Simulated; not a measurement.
# PbSe (Clausthalite, Fm-3m) under uniaxial strain along [110], part 2 of 3

Wanted: the shifts of the zone-centre modes of PbSe (Clausthalite, Fm-3m) with strain.

DFT PBE, scalar-relativistic, plane waves, PAW; PAW set soft_1.

So far. Step 3 (Tight relaxation): The forces vanish by symmetry and the pressure is 0.004 GPa, within the tolerances set. The cell now holds 30.05 Å³/atom.

In doubt: the program warns that the response may not be converged on this k-mesh (step 4), which bears on the force constants and all frequencies.

## Step 4: Zone-centre response at rest

The modes at rest are the reference of the series, and the response to a field gives the dielectric tensor and the Born charges.

input.yaml reads:

```yaml
crystal:
  lattice:
    - [0.0, 3.1088988456, 3.1088988456]
    - [3.1088988456, 0.0, 3.1088988456]
    - [3.1088988456, 3.1088988456, 0.0]
  atoms:
    - { symbol: Se, position: [0.5, 0.5, 0.5] }
    - { symbol: Pb, position: [0.0, 0.0, 0.0] }
kpoints:
  mp_grid: { grid: [16, 16, 16] }
hamiltonian:
  xc: pbe
  pseudopotentials: { kind: paw, paw: { folder: soft_1 } }
scf:
  occupations: { method: fixed }
output:
  eigenvalues: true
phonons:
  method: dfpt
  dielectric: true
  rigid_motions: translations
```

Run with:

```sh
dft run input.yaml --threads 4 --pin off --max-ram 10240MiB --backend cpu --events-out ev --progress --plain --runs-dir out
```

Numbers of over 12 decimals in the logs are rounded to 6 here.

What it wrote:

```text
[...]
Crystal: 2 atoms, lattice volume = 60.097 Å³
Basis set: ecut = 420 eV, 1211 PW (Γ), exchange–correlation on 60×60×60 points (8 copies of the dense FFT grid, shifted against one another)
Bands: 19, of which v1, the nominal top of the filled ones, is band 15 counted from 1 (14 counted from 0)
Symmetry: 48 space group operations
k-points: 349 of 4096 (irreducible under 8 space group operations, time reversal used)
[...]
SCF iter   1: F=—  HF=-17379.154922 eV  |F-HF|=—  |Δ(HF+E_count)|=         —  Δρ=2.14e-2  dr2=4.64e-1  ethr=3.10e-3  ⟨swp⟩=5.0  Hψ=27525  notcnv=0  defer=560
[...]
SCF iter   9: F=-17379.051282 eV  HF=-17379.051282 eV  |F-HF|=7.28e-12  |Δ(HF+E_count)|=  6.98e-10  Δρ=1.21e-7  dr2=8.85e-12  ethr=1.00e-12  ⟨swp⟩=8.6  Hψ=40085  notcnv=0
SCF 1 converged in 9 iterations: F = -17379.051282 eV  dr2 = 8.85e-12
[...]
DFPT response loops at Γ: preconditioner auto → none (the input reference at scf.mixing.eps_inf says where Resta's filter doesn't serve); β = 0.50; Broyden in place of MSR1
── the response to a field inside a basis, on 16×16×16 k-points: an SCF that follows is theirs, and a resumed run solves both again ──
Bands: 16, of which v1, the nominal top of the filled ones, is band 15 counted from 1 (14 counted from 0)
k-points: 408 of 4096 (irreducible under 12 space group operations)
[...]
Eigensolver: Dense (408 Hₖ)
SCF iter   1: F=—  HF=-17379.046947 eV  |F-HF|=—  |Δ(HF+E_count)|=         —  Δρ=9.79e-5  dr2=1.33e-6  ethr=1.00e-1
[...]
SCF iter   3: F=-17379.046949 eV  HF=-17379.046949 eV  |F-HF|=7.28e-12  |Δ(HF+E_count)|=   5.13e-7  Δρ=1.10e-5  dr2=4.10e-8  ethr=1.13e-9
SCF 1 converged in 3 iterations: F = -17379.046949 eV  dr2 = 4.10e-8
[...]
WARN: field response: ε∞ stands inside a basis, on 16×16×16 points; the force constants stand on the 16×16×16 k-mesh, whose period is 13.65 times the interband length at k = (0.0000, 0.0000, -0.5000), direct gap 0.440 eV, under 14: take them and everything formed from them as unconverged, and compare with a denser kpoints.mp_grid
SCF converged after 9 iterations
Free energy (F): -17379.051282 eV
[...]
Internal energy: -17379.051282 eV  (E = F + TS)
E sigma→0 (E₀):  -17379.051282 eV
Fermi energy:    8.178267 eV
[...]
--- Band table (eV; the first three rows and the last of 349) ---
  k-point 0: bands = [... 11 lower, 1.8350, 6.5437, 6.5437, 6.5437, 12.8218, 12.8218, 12.8218, 14.8357]
  k-point 1: bands = [... 11 lower, 1.7469, 6.5531, 6.5531, 6.6048, 12.5013, 12.6413, 12.6413, 14.7634]
  k-point 2: bands = [... 11 lower, 1.5029, 6.5815, 6.5815, 6.7694, 11.8217, 12.2062, 12.2062, 14.6467]
  k-point 348: bands = [... 11 lower, 0.3597, 4.3288, 4.3288, 7.5077, 10.1402, 13.1277, 13.1277, 15.8628]
--- Phonons (Γ-DFPT): 2 representative perturbations + reference, on 349 of 4096 k-points (Σ response iterations 6) ---
  k mesh reduced under 8 symmetry operations, with k and −k counted as one. Each operation leaves every solved perturbation unchanged. A smaller set is not considered because the run solves the response to a homogeneous field
  ASR residual: 2.173e-4 → 0.000e0 eV/Å²; symmetrization residual: 2.392e-6 eV/Å²
  ASR residual per site (eV/Å²): 2.96e-5 2.17e-4
  Γ frequencies (cm⁻¹): 0.00 0.00 0.00 31.06 31.06 31.06
  ε∞ (high-frequency dielectric tensor):
       20.038889     0.000000    -0.000000
        0.000000    20.038889     0.000000
       -0.000000     0.000000    20.038889
  ε⁰ (static dielectric tensor: ions relaxed, cell fixed):
      364.251162    -0.000000    -0.000000
       -0.000000   364.251162     0.000000
       -0.000000     0.000000   364.251162
  ε⁰ − ε∞ (ionic part):
      344.212273    -0.000000     0.000000
       -0.000000   344.212273     0.000000
        0.000000     0.000000   344.212273
  softest optical mode at Γ: 31.06 cm⁻¹; the repairs (sum rule, projections) moved no ω² at Γ by more than (0.58 cm⁻¹)²
  Born effective charges Z* (e; rows j = field, columns β = displacement):
    site 0:
        -4.81533   -0.00000   -0.00000
         0.00000   -4.81533    0.00000
         0.00000    0.00000   -4.81533
    site 1:
         4.81533    0.00000    0.00000
        -0.00000    4.81533   -0.00000
        -0.00000   -0.00000    4.81533
  Z* charge neutrality: 6.071e-4 e pre-enforcement
  solved inside a basis spanned on kpoints, on 16×16×16 k-points, its susceptibility summed on 20×20×20: ε∞ is read to err by 8.6e-2, Z* by 2.9e-2 e (field_mesh: kpoints solves on kpoints); Z* is corrected for what the basis lacks
  optical modes at Γ without the LO–TO term, one row a degenerate level:
      ω (cm⁻¹)  modes    IR ((D/Å)²/amu)
         31.06      3            28.0675
  optical modes at Γ + LO–TO along q̂ = [1.0000, 0.0000, 0.0000]:
      ω (cm⁻¹)  modes    IR ((D/Å)²/amu)
         31.06      2            18.7117
        132.42      1             9.3558
  optical modes at Γ + LO–TO along q̂ = [0.0000, 1.0000, 0.0000]:
      ω (cm⁻¹)  modes    IR ((D/Å)²/amu)
         31.06      2            18.7117
        132.42      1             9.3558
  optical modes at Γ + LO–TO along q̂ = [0.0000, 0.0000, 1.0000]:
      ω (cm⁻¹)  modes    IR ((D/Å)²/amu)
         31.06      2            18.7117
        132.42      1             9.3558
```

The job ended after 3.1 min (4 threads of AMD EPYC (Zen 3), shared host; peak memory 1.7 GiB).

This step gave:

- sum-rule residual before enforcement: 2.17e-4 eV/Å²
- miss of the charge sum rule: 6.07e-4 e
- estimated error of the dielectric tensor: 0.08564
- estimated error of the Born charges: 0.02892 e
- point group: m-3m
- highest optical mode at the zone centre (no LO-TO term): 31.06 cm⁻¹
- lowest optical zone-centre mode: 31.06 cm⁻¹
- mean high-frequency dielectric constant: 20.04
- largest Born charge (third of the trace): -4.815 e
- mean static dielectric constant: 364.3
- top of the zone-centre spectrum with the field: 132.4 cm⁻¹

Without the LO-TO term. Patterns of degenerate modes are one choice out of their space. The modes at Γ (shares of kinetic energy by element, %):

| mode | frequency (cm⁻¹) | symmetry | Se % | Pb % |
| --- | --- | --- | --- | --- |
| 1 | 0.0 | acoustic | 28 | 72 |
| 2 | 0.0 | acoustic | 28 | 72 |
| 3 | 0.0 | acoustic | 28 | 72 |
| 4 | 31.1 | T1u | 72 | 28 |
| 5 | 31.1 | T1u | 72 | 28 |
| 6 | 31.1 | T1u | 72 | 28 |

Displacements in mode 6 (31.1 cm⁻¹), the largest set to 1:
```
Se1  1.00  0.00  0.00
Pb2 -0.38  0.00  0.00
```

Optical modes at the zone centre, without and with the macroscopic field of the longitudinal modes; each column is sorted by frequency, so a row need not hold one and the same mode. Modes with and without the field, by row:

| rank among optical modes | no field (cm⁻¹) | q along (1, 0, 0) (cm⁻¹) |
| --- | --- | --- |
| 1 | 31.1 | 31.1 |
| 2 | 31.1 | 31.1 |
| 3 | 31.1 | 132.4 |

Born charge (rows field, columns displacement) (e), principal values of the symmetric part by kind of site:

| atom | atoms with these values | low | middle | high | mean |
| --- | --- | --- | --- | --- | --- |
| Se1 | 1 | -4.82 | -4.82 | -4.82 | -4.82 |
| Pb2 | 1 | 4.82 | 4.82 | 4.82 | 4.82 |

In full for Se1:

```
-4.82  0.00  0.00
 0.00 -4.82  0.00
 0.00  0.00 -4.82
```

High-frequency dielectric tensor:

```
20.04  0.00  0.00
 0.00 20.04  0.00
 0.00  0.00 20.04
```

Static dielectric tensor (ions relaxed, fixed cell):

```
364.3   0.0   0.0
  0.0 364.3   0.0
  0.0   0.0 364.3
```

Transverse modes. Lines of the infrared spectrum (strongest = 100):

| position (cm⁻¹) | label | relative intensity |
| --- | --- | --- |
| 31 | T1u | 100 |

Before it was imposed, the acoustic sum rule was missed by 2.2e-4 eV/Å² and the charge sum rule by 6.1e-4 e. Small misses are needed for a sound result but don't prove that mesh and cutoff are converged. The lowest optical mode is real, 31.1 cm⁻¹.

The log warns of the k mesh: “the force constants stand on the 16×16×16 k-mesh, whose period is 13.65 times the interband length at k = (0.0000, 0.0000, -0.5000), direct gap 0.440 eV, under 14: take them and everything formed from them as unconverged”. So the frequencies of this run count as unconverged too.

## Step 5: A member of the series: uniaxial strain of +4 % along [110]

The cell takes a uniaxial strain of +4 % along [110]. The strained length and the angles are held, while the rest of the cell and the atoms relax.

input.yaml reads:

```yaml
crystal:
  lattice:
    - [0.0874790434, 3.1457757561, 3.1034863868]
    - [3.1457757561, 0.0874790434, 3.1034863868]
    - [3.2332547996, 3.2332547996, 1.0e-10]
  atoms:
    - { symbol: Se, position: [0.5, 0.5, 0.5] }
    - { symbol: Pb, position: [0.0, 0.0, 0.0] }
  conventional_axes: [[0, 0, 1], [1, -1, 0], [1, 1, -1]]
kpoints:
  mp_grid: { grid: [16, 16, 16] }
hamiltonian:
  xc: pbe
  pseudopotentials: { kind: paw, paw: { folder: soft_1 } }
scf:
  occupations: { method: gaussian, width: 0.02 }
output:
  forces: true
  stress: true
  eigenvalues: true
relax:
  adjacent_minimum: "off"
  f_tol: 0.001
  max_steps: 60
  cell: { stress_tol: 0.01, fix: [a, angles] }
```

What it wrote:

```text
[...]
Crystal: 2 atoms, lattice volume = 61.376 Å³
Basis set: ecut = 420 eV, 1215 PW (Γ), exchange–correlation on 60×60×64 points (8 copies of the dense FFT grid, shifted against one another)
Bands: 19, of which v1, the nominal top of the filled ones, is band 15 counted from 1 (14 counted from 0)
Symmetry: 8 space group operations
[...]
k-points: 621 of 4096
[...]
k-point 620: bands = [... 11 lower, 0.6450, 3.4904, 4.8538, 5.4021, 11.9459, 13.2682, 13.3986, 13.8458]
--- Relaxed structure (3 steps of the walk, 3 accepted, 1 SCFs on fresh bases) ---
[...]
cell:  # Å, volume = 61.0111 Å³
    - [0.095493, 3.137762, 3.101283]
    - [3.137762, 0.095493, 3.101283]
    - [3.233255, 3.233255, 1.0209059847327674e-10]
  atoms:
    - { symbol: Se, position: [0.500000, 0.500000, 0.5] }
    - { symbol: Pb, position: [0, 0, 0] }
[key lines of the parts left out:]
SCF converged after 6 iterations
Free energy (F): -17379.035606 eV
Fermi energy:    8.147490 eV
P = ⅓ Tr σ = -0.7004 GPa (-7.004 kbar)
```

Run time: 64 s. Hardware: 4 threads; peak memory 0.9 GiB; 4 min of CPU time.

Relaxation path:

| step | energy less that of the first step (eV) | largest force component (eV/Å) | pressure (GPa) | volume (Å³) |
| --- | --- | --- | --- | --- |
| 1 | 0.0000 | 0.0000 | -0.94 | 61.38 |
| 2 | -0.0005 | 0.0000 | -0.66 | 60.96 |
| 3 | -0.0005 | 0.0000 | -0.70 | 61.01 |
| 4* | -0.0004 | 0.0000 | -0.70 | 61.01 |

Relaxation steps marked * repeat the geometry before them on a plane-wave basis chosen anew for their cell, so energy and pressure can jump there.

The run keeps the 8 symmetry operations that it works with, so distortions that break them were not tested.

| conventional cell, symmetrised | before | after | change |
| --- | --- | --- | --- |
| a (Å) | 4.325 | 4.302 | -0.5 % |
| b (Å) | 4.573 | 4.573 | +0.0 % |
| c (Å) | 6.207 | 6.203 | -0.1 % |
| volume (Å³/atom) | 30.69 | 30.51 | -0.6 % |

Final coordinates:

```xyz
2
Lattice="0.0955 3.1378 3.1013 3.1378 0.0955 3.1013 3.2333 3.2333 0.0000" Properties=species:S:1:pos:R:3 pbc="T T T"
Se    3.2333    3.2333    3.1013
Pb    0.0000    0.0000    0.0000
```

This step gave:

| Quantity | Value |
| --- | --- |
| pressure | -0.7004 GPa |
| gap on the k-mesh | 0.2141 eV |
| volume per atom | 30.51 Å³ |

The forces vanish by symmetry.

The cell shrank by 0.6 % in volume.

## Step 6: Modes of this member: uniaxial strain of +4 % along [110]

The zone-centre modes follow for uniaxial strain of +4 % along [110].

input.yaml, the sections that differ from step 5:

```yaml
crystal:
  lattice:
    - [0.0954925914, 3.1377622081, 3.101282974]
    - [3.1377622081, 0.0954925914, 3.101282974]
    - [3.2332547996, 3.2332547996, 1.0e-10]
  atoms:
    - { symbol: Se, position: [0.5, 0.5, 0.5] }
    - { symbol: Pb, position: [0.0, 0.0, 0.0] }
output:
  eigenvalues: true
phonons:
  method: dfpt
# kpoints, hamiltonian, scf: as in step 5
# relax: removed
```

What it wrote:

```text
zone centre: on kpoints.mp_grid the ground state, and the responses unless they are solved on pairs of k-points, stand on 1098 of the mesh's 4096 k-points, reduced under 4 symmetry operations, with k and −k counted as one. Each operation leaves every solved displacement unchanged or reverses it
[...]
Crystal: 2 atoms, lattice volume = 61.011 Å³
Basis set: ecut = 420 eV, 1199 PW (Γ), exchange–correlation on 64×64×64 points (8 copies of the dense FFT grid, shifted against one another)
Bands: 19, of which v1, the nominal top of the filled ones, is band 15 counted from 1 (14 counted from 0)
Symmetry: 8 space group operations
k-points: 1098 of 4096 (irreducible under 4 space group operations)
[...]
SCF iter   1: F=—  HF=-17379.146126 eV  |F-HF|=—  |Δ(HF+E_count)|=         —  Δρ=2.15e-2  dr2=4.93e-1  ethr=3.10e-3  ⟨swp⟩=7.2  Hψ=109551  notcnv=0
[...]
SCF iter   9: F=-17379.035606 eV  HF=-17379.035606 eV  |F-HF|=7.28e-12  |Δ(HF+E_count)|=  3.64e-12  Δρ=7.37e-8  dr2=1.70e-12  ethr=1.00e-12  ⟨swp⟩=6.0  Hψ=94908  notcnv=0
SCF 1 converged in 9 iterations: F = -17379.035606 eV  dr2 = 1.70e-12
[...]
DFPT response loops at Γ: preconditioner auto → Resta (q_TF=auto, 2.424 Å⁻¹)  ε∞=16.7 (no band partly filled); β = 1.00, the filter's whole step (`scf.mixing.beta` (0.50) is not read by the response loops at its default; to damp them type it under 1.00, their step now; it binds the ground state too); Broyden in place of MSR1
SCF converged after 9 iterations
Free energy (F): -17379.035606 eV
[...]
Internal energy: -17379.035606 eV  (E = F + TS)
E sigma→0 (E₀):  -17379.035606 eV
Fermi energy:    8.147490 eV
[...]
--- Band table (eV; the first three rows and the last of 1098) ---
  k-point 0: bands = [... 11 lower, 1.5609, 6.2025, 6.3035, 6.6438, 12.4419, 12.5460, 12.7042, 14.2494]
  k-point 1: bands = [... 11 lower, 1.4723, 6.2490, 6.3364, 6.6497, 12.2721, 12.2931, 12.4907, 14.3237]
  k-point 2: bands = [... 11 lower, 1.2282, 6.3181, 6.4858, 6.6677, 11.6331, 11.9249, 12.0622, 14.3941]
  k-point 1097: bands = [... 11 lower, 0.6450, 3.4904, 4.8538, 5.4021, 11.9459, 13.2682, 13.3986, 13.8458]
[...]
ASR residual: 2.242e-4 → 0.000e0 eV/Å²; symmetrization residual: 3.913e-6 eV/Å²
  ASR residual per site (eV/Å²): 7.54e-5 2.24e-4
  Γ frequencies (cm⁻¹): -40.95 0.00 0.00 0.00 30.87 32.43
  non-analytic LO–TO correction: not included (Born effective charges unavailable; polar crystals: no LO–TO splitting at Γ)
```

Wall time 4.4 min (4 threads); peak memory 3.4 GiB; 13 min of CPU time.

Numbers from this step:

```
sum-rule residual before enforcement                    : 2.24e-4 eV/Å²
point group                                             : mmm
highest optical mode at the zone centre (no LO-TO term) : 32.43 cm⁻¹
lowest optical zone-centre mode                         : -40.95 cm⁻¹
```

Without the LO-TO term. Patterns of degenerate modes are one choice out of their space. Modes at Γ, with each element's share of the kinetic energy (negative means imaginary):

| mode | frequency (cm⁻¹) | symmetry | Se % | Pb % |
| --- | --- | --- | --- | --- |
| 1 | -41.0 | B2u | 72 | 28 |
| 2 | 0.0 | acoustic | 28 | 72 |
| 3 | 0.0 | acoustic | 28 | 72 |
| 4 | 0.0 | acoustic | 28 | 72 |
| 5 | 30.9 | B3u | 72 | 28 |
| 6 | 32.4 | B1u | 72 | 28 |

Displacements in mode 1 (-41.0 cm⁻¹), the largest set to 1:
```
Se1  1.00  1.00  0.00
Pb2 -0.38 -0.38  0.00
```

Displacements in mode 6 (32.4 cm⁻¹), the largest set to 1:
```
Se1  0.00  0.00  1.00
Pb2  0.00  0.00 -0.38
```

Without the LO-TO term the lowest optical mode is imaginary, 41.0i cm⁻¹, so the energy falls along it, and the highest lies at 32.4 cm⁻¹.

## Step 7: Relaxation of a member: uniaxial strain of -4 % along [110]

The cell takes a uniaxial strain of -4 % along [110]. The strained length and the angles are held, while the rest of the cell and the atoms relax.

input.yaml, the sections that differ from step 6:

```yaml
crystal:
  lattice:
    - [-0.0895970637, 3.0741399554, 3.1122470505]
    - [3.0741399554, -0.0895970637, 3.1122470505]
    - [2.9845428916, 2.9845428916, 0.0]
  atoms:
    - { symbol: Se, position: [0.5, 0.5, 0.5] }
    - { symbol: Pb, position: [0.0, 0.0, 0.0] }
  conventional_axes: [[0, 0, 1], [1, -1, 0], [1, 1, -1]]
output:
  forces: true
  stress: true
  eigenvalues: true
relax:
  adjacent_minimum: "off"
  f_tol: 0.001
  max_steps: 60
  cell: { stress_tol: 0.01, fix: [a, angles] }
# kpoints, hamiltonian, scf: as in step 6
# phonons: removed
```

What it wrote:

```text
[...]
Crystal: 2 atoms, lattice volume = 58.774 Å³
Basis set: ecut = 420 eV, 1167 PW (Γ), exchange–correlation on 60×60×60 points (8 copies of the dense FFT grid, shifted against one another)
Bands: 19, of which v1, the nominal top of the filled ones, is band 15 counted from 1 (14 counted from 0)
Symmetry: 8 space group operations
[...]
k-points: 621 of 4096
[...]
k-point 620: bands = [... 11 lower, 1.1339, 3.7540, 5.1472, 5.7595, 12.3615, 13.9416, 14.0775, 14.2838]
--- Relaxed structure (4 steps of the walk, 4 accepted, 1 SCFs on fresh bases) ---
[...]
cell:  # Å, volume = 59.1378 Å³
    - [-0.099107, 3.083650, 3.112818]
    - [3.083650, -0.099107, 3.112818]
    - [2.984543, 2.984543, -4.794840983242381e-11]
  atoms:
    - { symbol: Se, position: [0.5, 0.5, 0.500000] }
    - { symbol: Pb, position: [0, 0, 0] }
[key lines of the parts left out:]
SCF converged after 7 iterations
Free energy (F): -17379.034392 eV
Fermi energy:    8.614615 eV
P = ⅓ Tr σ = 0.7446 GPa (7.446 kbar)
```

The job ended after 84 s (4 threads; peak memory 0.89 GiB).

[end of part 2 of 3]

[Logs are printed without paths, hosts, clocks, repeated set-up lines and the standing remarks that a program may print on its own settings, such as how far it seeks lower states.]

[Hosts, paths, dates, database ids (printed as entryN), source tags and the programs' standing remarks are cut or masked in the printed files.]
